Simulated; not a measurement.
**Starting-point dependence of the GW gap of NaNbO3 (Lueshite)**

One-shot GW is not self-consistent; how far does the start matter for NaNbO3 (Lueshite)?

Method: G0W0 on several functionals, plane waves, PAW.

### 1. Set-up

It takes space group R3c (No. 161, trigonal). Conventional cell: a = 5.486 Å, b = 5.486 Å, c = 13.730 Å, α = 90.00°, β = 90.00°, γ = 120.00°. Na has 6 O at 2.42 to 2.50 Å nearest. Nearest to Nb lie 6 O at 1.89 to 2.10 Å. Nearest to O lie 2 Nb at 1.89 to 2.10 Å and 2 Na at 2.42 to 2.50 Å. Farther neighbours and most contacts between anions are not listed.

Structure file:

```cif
data_structure
_symmetry_space_group_name_H-M 'R3c:H'
_symmetry_Int_Tables_number 161
_cell_length_a 5.4857
_cell_length_b 5.4857
_cell_length_c 13.7301
_cell_angle_alpha 90.000
_cell_angle_beta 90.000
_cell_angle_gamma 120.000
_cell_volume 357.82
loop_
_atom_site_label
_atom_site_type_symbol
_atom_site_symmetry_multiplicity
_atom_site_Wyckoff_symbol
_atom_site_fract_x
_atom_site_fract_y
_atom_site_fract_z
_atom_site_occupancy
Na1 Na 6 a 0.00000 0.00000 0.00195 1
Nb1 Nb 6 a 0.66667 0.33333 0.07283 1
O1 O 18 b 0.66271 0.76733 0.30785 1
```

Geometry: measured cell, ions relaxed with LDA. The runs that relaxed it are not among those shown. The default PAW set here is soft_2. Its files were made with PBE.

### 2. G0W0 on LDA

Now the one-shot GW correction: screening in the RPA, then the self-energy of the levels asked for.

This step: G0W0 on LDA, plane waves, PAW.

The input, input.yaml:

```yaml
crystal:
  lattice:
    - [2.7428292764, 1.5835732211, 4.576709489]
    - [-2.7428292764, 1.5835732211, 4.576709489]
    - [0.0, -3.1671464421, 4.576709489]
  atoms:
    - { symbol: Na, position: [0.0019519153, 0.0019519153, 0.0019519153] }
    - { symbol: Na, position: [0.5019519153, 0.5019519153, 0.5019519153] }
    - { symbol: Nb, position: [0.7394924672, 0.7394924672, 0.7394924672] }
    - { symbol: Nb, position: [0.2394924672, 0.2394924672, 0.2394924672] }
    - { symbol: O, position: [0.9705623908, 0.4124732411, 0.5405199856] }
    - { symbol: O, position: [0.4124732411, 0.5405199856, 0.9705623908] }
    - { symbol: O, position: [0.5405199856, 0.9705623908, 0.4124732411] }
    - { symbol: O, position: [0.9124732411, 0.4705623908, 0.0405199856] }
    - { symbol: O, position: [0.0405199856, 0.9124732411, 0.4705623908] }
    - { symbol: O, position: [0.4705623908, 0.0405199856, 0.9124732411] }
kpoints:
  mp_grid: { grid: [4, 4, 4] }
hamiltonian:
  xc: lda
scf:
  occupations: { method: fixed }
gw:
  n_empty_bands: 654
  ecut_chi: 180.0
  qp_bands: [v3, c3]
  qp_kpoints: band_edges
  screening: { model: contour_deformation }
```

Run with:

```
> dft run input.yaml --threads 3 --pin off --max-ram 92160MiB --backend cuda --events-out ev --progress --plain --runs-dir out --devices 1 --max-vram 13GiB  # rebuilt from the run's record
```

Numbers of over 12 decimals in the logs are rounded to 6 here.

Log:

```text
GPUs: using 1 of 1 available (devices: 1).
Engine: dft, x86_64-unknown-linux-gnu
Pseudopotentials: kind: paw
Pseudopotential: Na, paw, valence charge 9, recommended cutoff 420 eV (normal), Na.paw
Pseudopotential: Nb, paw, valence charge 13, recommended cutoff 420 eV (normal), Nb.paw
Pseudopotential: O, paw, valence charge 6, recommended cutoff 420 eV (normal), O.paw
Functional definition: SPW92
  exchange = slater_x
  correlation = pw_c
device memory: the entry about to start is reckoned to put 2.7 GiB on a device that reports 43.4 GiB free (of which the cap on the GPU budget leaves the run 13.0 GiB)
GPU FFT provider: cuFFT
GPU libraries: cuBLAS 13.8.2, cuFFT 12.4.0, cuSOLVER 12.3.4
Crystal: 10 atoms, lattice volume = 119.273 Å³
Basis set: ecut = 420 eV, 2331 PW (Γ)
Bands: 50, of which v1, the nominal top of the filled ones, is band 40 counted from 1 (39 counted from 0)
Symmetry: 6 space group operations
Space group: R3c (ITA 161), of the structure as read, at distance tolerance 4.9e-5 Å
k-points: 13 of 64 (time reversal used)
Non-local potential: Na, projectors of the file, l = 0: 3, l = 1: 2, l = 2: 1
Non-local potential: Nb, projectors of the file, l = 0: 3, l = 1: 2, l = 2: 2, l = 3: 1
Non-local potential: O, projectors of the file, l = 0: 2, l = 1: 2, l = 2: 1
PAW form: soft (Blöchl's): semilocal exchange-correlation on the pseudo side does not see the compensation charge
PAW frozen core: Na, regenerated for the run's functional, and the local potential with it (the file was generated under x = pbe(κ = 0.804, μ = 0.219515), c = pbe(β = 0.066725))
PAW frozen core: Nb, regenerated for the run's functional, and the local potential with it (the file was generated under x = pbe(κ = 0.804, μ = 0.219515), c = pbe(β = 0.066725))
PAW frozen core: O, regenerated for the run's functional, and the local potential with it (the file was generated under x = pbe(κ = 0.804, μ = 0.219515), c = pbe(β = 0.066725))
PAW one-centre angular grid: Na, 110 points (default); XC on 64 Gauss nodes
PAW one-centre angular grid: Nb, 590 points (default); XC on 64 Gauss nodes
PAW one-centre angular grid: O, 110 points (default); XC on 64 Gauss nodes
Initial density: superposition of atomic densities (neutral atoms: chi_scale 0, normalization atom), corrected by the library's trained network
Initial wavefunctions: pseudopotential atomic-orbital guess
GPU buffer pool allocated for 64000 grid points (all kernels)
GPU transforms: local potential and band sums: pruned to the plane-wave sphere, on 40×40×40
Functional: x = slater, c = lda
SCF iter   1: F=—  HF=-15160.663915 eV  |F-HF|=—  |Δ(HF+E_count)|=         —  Δρ=1.90e-2  dr2=3.89e-1  ethr=1.77e-3  ⟨swp⟩=5.0  Hψ=2265  notcnv=0  defer=98
preconditioner: auto → Resta (q_TF=auto, 2.553 Å⁻¹)  ε∞=4.4  [insulator: Δε(μ)=2.504 eV  Ē_g=14.366 eV  n_scr=26 (ndim 8)  ℏωp=26.3 eV  f_vac=0.048  ε∞_Penn≈4.4]
SCF iter   2: F=—  HF=-15160.582194 eV  |F-HF|=—  |Δ(HF+E_count)|=   8.17e-2  Δρ=7.40e-3  dr2=5.07e-2  ethr=4.86e-4  ⟨swp⟩=2.0  Hψ=1029  notcnv=0  defer=99
SCF iter   3: F=—  HF=-15160.571257 eV  |F-HF|=—  |Δ(HF+E_count)|=   1.09e-2  Δρ=2.60e-3  dr2=6.56e-3  ethr=6.34e-5  ⟨swp⟩=2.0  Hψ=890  notcnv=0  defer=104
SCF iter   4: F=—  HF=-15160.569258 eV  |F-HF|=—  |Δ(HF+E_count)|=   2.00e-3  Δρ=5.47e-4  dr2=3.44e-4  ethr=8.20e-6  ⟨swp⟩=2.0  Hψ=845  notcnv=0  defer=104
SCF iter   5: F=—  HF=-15160.569188 eV  |F-HF|=—  |Δ(HF+E_count)|=   7.06e-5  Δρ=1.35e-4  dr2=2.96e-5  ethr=4.30e-7  ⟨swp⟩=2.2  Hψ=1120  notcnv=0  defer=45
SCF iter   6: F=—  HF=-15160.569185 eV  |F-HF|=—  |Δ(HF+E_count)|=   3.34e-6  Δρ=3.52e-5  dr2=1.93e-6  ethr=3.70e-8  ⟨swp⟩=2.5  Hψ=967  notcnv=0  defer=45
SCF iter   7: F=-15160.569184 eV  HF=-15160.569184 eV  |F-HF|=1.04e-8  |Δ(HF+E_count)|=   3.72e-7  Δρ=5.41e-6  dr2=4.31e-8  ethr=1.25e-10  ⟨swp⟩=8.1  Hψ=2650  notcnv=0
SCF 1 converged in 7 iterations: F = -15160.569184 eV  dr2 = 4.31e-8
  greatest PAW one-centre occupation: 0.999 electrons in one spin orbital (limit 2), on the Na atom at site 1 (counted from 0), in its partial waves of l = 0
device memory: the entry about to start is reckoned to put 3.4 GiB on a device that reports 44.3 GiB free (of which the cap on the GPU budget leaves the run 13.0 GiB)
NSCF: frozen V_eff on 13 k-points
the band table was solved once the SCF had ended and its energy, with any forces and stress, was formed, with the checks that follow a solve (2391 applications of the Hamiltonian). They found nothing against the state; the energy, forces and stress were not computed again (output.eigenvalues in the input reference)
device memory: the entry about to start is reckoned to put 7.7 GiB on a device that reports 44.5 GiB free (of which the cap on the GPU budget leaves the run 13.0 GiB)
NSCF: frozen V_eff on 13 k-points
G₀W₀ screening: q 1/13
[... further progress lines ...]
device memory: the entry about to start is reckoned to put 0.8 GiB on a device that reports 36.1 GiB free (of which the cap on the GPU budget leaves the run 13.0 GiB)
NSCF: frozen V_eff on 1 k-points
device memory: the entry about to start is reckoned to put 0.8 GiB on a device that reports 36.1 GiB free (of which the cap on the GPU budget leaves the run 13.0 GiB)
NSCF: frozen V_eff on 1 k-points
device memory: the entry about to start is reckoned to put 0.8 GiB on a device that reports 42.2 GiB free (of which the cap on the GPU budget leaves the run 13.0 GiB)
NSCF: frozen V_eff on 1 k-points
SCF converged after 7 iterations
Free energy (F): -15160.569184 eV
Harris-Foulkes:  -15160.569184 eV  (|F-HF|=1.04e-8)
Internal energy: -15160.569184 eV  (E = F + TS)
E sigma→0 (E₀):  -15160.569184 eV
Fermi energy:    6.995906 eV
--- Per-component energies (eV) ---
  E_band       = -740.094834
  E_kinetic    = 2077.016731
  E_local      = -6151.738955  (includes V_loc(G=0)·N_el)
  E_nonlocal   = 769.912664
  E_hartree    = 2084.367206
  E_xc         = -861.199857
  E_vxc        = -1085.185627  (∫ρ·V_xc dr)
  E_paw        = -7298.695305  (= ΣΔE_a)
  E_vpaw       = -518.839034  (= ΣTr[D̂ρ^β])
  E_aug_tail   = 0.014830  (compensation charges beyond the density's cutoff)
  E_ewald      = -5781.961197
  E_core_change = 1.714698  (= ΣΔE_core)
  E_smearing   = -0.000000  (= −TS)
  E_closure    = -0.000000  (closes the sum)
  Σ components = -15160.569184   (vs F -15160.569184, Δ=0.00e0)
--- Band table (eV; the first three rows and the last of 13) ---
  k-point 0: bands = [... 36 lower, 6.1984, 6.8897, 6.9958, 6.9958, 9.7189, 9.7189, 10.0764, 12.3634, ... 6 higher]
  k-point 1: bands = [... 36 lower, 6.2442, 6.7565, 6.8516, 6.8815, 10.0265, 10.2005, 10.4102, 11.9649, ... 6 higher]
  k-point 2: bands = [... 36 lower, 6.4624, 6.4624, 6.5718, 6.5718, 10.8468, 10.8468, 11.3444, 11.3444, ... 6 higher]
  k-point 12: bands = [... 36 lower, 6.3502, 6.3502, 6.5219, 6.5219, 11.1451, 11.1451, 11.4269, 11.4269, ... 6 higher]
--- G₀W₀: contour deformation, 7 samples at zero and on the imaginary axis and 2 off it, 64 q-points, 654 empty bands' worth ---
  eigenvalues of the whole cell's RPA ε∞ on this k-mesh (on a slab, of 1 + 4πα/V) = 5.0287, 5.3040, 5.3040; static W/v taken at q = 0 is 0.191864
  bands read: the sum over 694 bands ends inside a degenerate multiplet in 2 slots, whose members it reads at an even weight; the widest, k=0: bands 694 to 695 (counted from 1) at 1/2 each
  gw.qp_kpoints: band_edges: 13 of 13 stored k-points solved, in 1 pass; an edge of the gap read off the rows below is read off those points alone
    ik  band        ε_KS         Σx   Σc(E_QP)       V_xc       Z   E_QP_lin       E_QP  E_QP is
     0    38      6.8897   -25.7720     4.4275   -20.8400  0.7208     6.3804     6.3853  root
     0    39      6.9958   -25.7105     4.3768   -20.8410  0.7200     6.4984     6.5030  root
     0    40      6.9958   -25.7105     4.3768   -20.8410  0.7200     6.4984     6.5030  root
     0    41      9.7189   -13.5241    -4.7908   -19.3919  0.7735    10.8115    10.7958  root
     0    42      9.7189   -13.5241    -4.7908   -19.3919  0.7735    10.8115    10.7958  root
     0    43     10.0764   -13.9302    -4.7588   -19.7493  0.7675    11.1531    11.1367  root
     1    38      6.7565   -25.6063     4.3992   -20.7016  0.7193     6.2461     6.2511  root
     1    39      6.8516   -25.6032     4.3947   -20.7051  0.7190     6.3434     6.3483  root
     1    40      6.8815   -25.7026     4.4076   -20.7910  0.7192     6.3727     6.3775  root
     1    41     10.0265   -13.5676    -4.9601   -19.6154  0.7707    11.1313    11.1141  root
     1    42     10.2005   -13.7617    -4.9062   -19.7604  0.7671    11.3108    11.2930  root
     1    43     10.4102   -13.8296    -5.0018   -19.9282  0.7639    11.5258    11.5068  root
     2    38      6.4624   -25.3571     4.4293   -20.4043  0.7168     5.9334     5.9390  root
     2    39      6.5718   -25.4061     4.4207   -20.4709  0.7164     6.0520     6.0573  root
     2    40      6.5718   -25.4061     4.4207   -20.4709  0.7164     6.0520     6.0573  root
     2    41     10.8468   -13.8061    -5.2419   -20.1546  0.7587    11.9749    11.9534  root
     2    42     10.8468   -13.8061    -5.2419   -20.1546  0.7587    11.9749    11.9534  root
     2    43     11.3444   -14.0523    -5.3502   -20.5268  0.7493    12.4941    12.4686  root
     3    38      6.5716   -25.2714     4.3834   -20.3749  0.7173     6.0531     6.0585  root
     3    39      6.5921   -25.4791     4.4398   -20.5189  0.7178     6.0662     6.0716  root
     3    40      6.9809   -25.7649     4.4118   -20.8550  0.7195     6.4781     6.4828  root
     3    41      9.8235   -13.7064    -4.7843   -19.5645  0.7718    10.9132    10.8973  root
     3    42     10.6738   -14.2787    -5.0046   -20.3790  0.7579    11.7895    11.7695  root
     3    43     10.7340   -14.2776    -4.9575   -20.3318  0.7571    11.8510    11.8307  root
[...]
11    42     10.6701   -14.3495    -4.9951   -20.4435  0.7578    11.7890    11.7690  root
    11    43     11.6154   -14.8490    -5.3588   -21.3425  0.7398    12.7783    12.7501  root
    12    38      6.3502   -25.2268     4.4595   -20.2337  0.7156     5.8107     5.8167  root
    12    39      6.5219   -25.4658     4.4869   -20.4484  0.7164     5.9856     5.9914  root
    12    40      6.5219   -25.4658     4.4869   -20.4484  0.7164     5.9856     5.9914  root
    12    41     11.1451   -13.3957    -5.4410   -19.9445  0.7550    12.2765    12.2529  root
    12    42     11.1451   -13.3957    -5.4410   -19.9445  0.7550    12.2765    12.2529  root
    12    43     11.4269   -14.3813    -5.4139   -20.9322  0.7455    12.5910    12.5640  root
```

Elapsed: 63 s, on 1 × NVIDIA H100 80GB HBM3 (shared by 6 runs) with 3 threads of AMD EPYC 7R13 (Zen 3), shared host; peak memory 2.5 GiB.

Reading the cycles: dr2 is the Hartree energy of the density residual (eV), the measure of convergence; HF is the Harris–Foulkes estimate of the energy, which meets the free energy F at convergence.

Numbers from this step:

```
bands summed                                 : 694
RPA ε∞ on this mesh (eigenvalues)            : 5.029, 5.304, 5.304
plane waves in the screening matrix          : 647
q-points in the mesh                         : 64
G0W0 gap on the mesh                         : 4.293 eV
k of the valence top                         : 0, 0, 0
k of the conduction bottom                   : 0, 0, 0
starting gap on the mesh                     : 2.723 eV
Z at the valence top                         : 0.7200
Z at the conduction bottom                   : 0.7735
least direct G0W0 gap on the computed points : 4.293 eV
```

The gap on the mesh goes from 2.72 eV to 4.29 eV, a correction of +1.57 eV. Between the two edge states, bare exchange in place of the xc potential would open the gap by 10.74 eV, and correlation takes back 9.17 eV.

[end of part 1 of 2]

[Paths, hosts, dates, memory and timing lines, banners, echoed tables and standing remarks are left out of the program output.]

[Logs are printed without paths, hosts, clocks, repeated set-up lines and the standing remarks that a program may print on its own settings, such as how far it seeks lower states.]

[Runs of the session that timed out or met a known fault of the program may be left out.]

[Cells called generated may have been cut or substituted from an entry of the Crystallography Open Database or the Materials Project.]

[Hosts, paths, dates, database ids (printed as entryN), source tags and the programs' standing remarks are cut or masked in the printed files.]
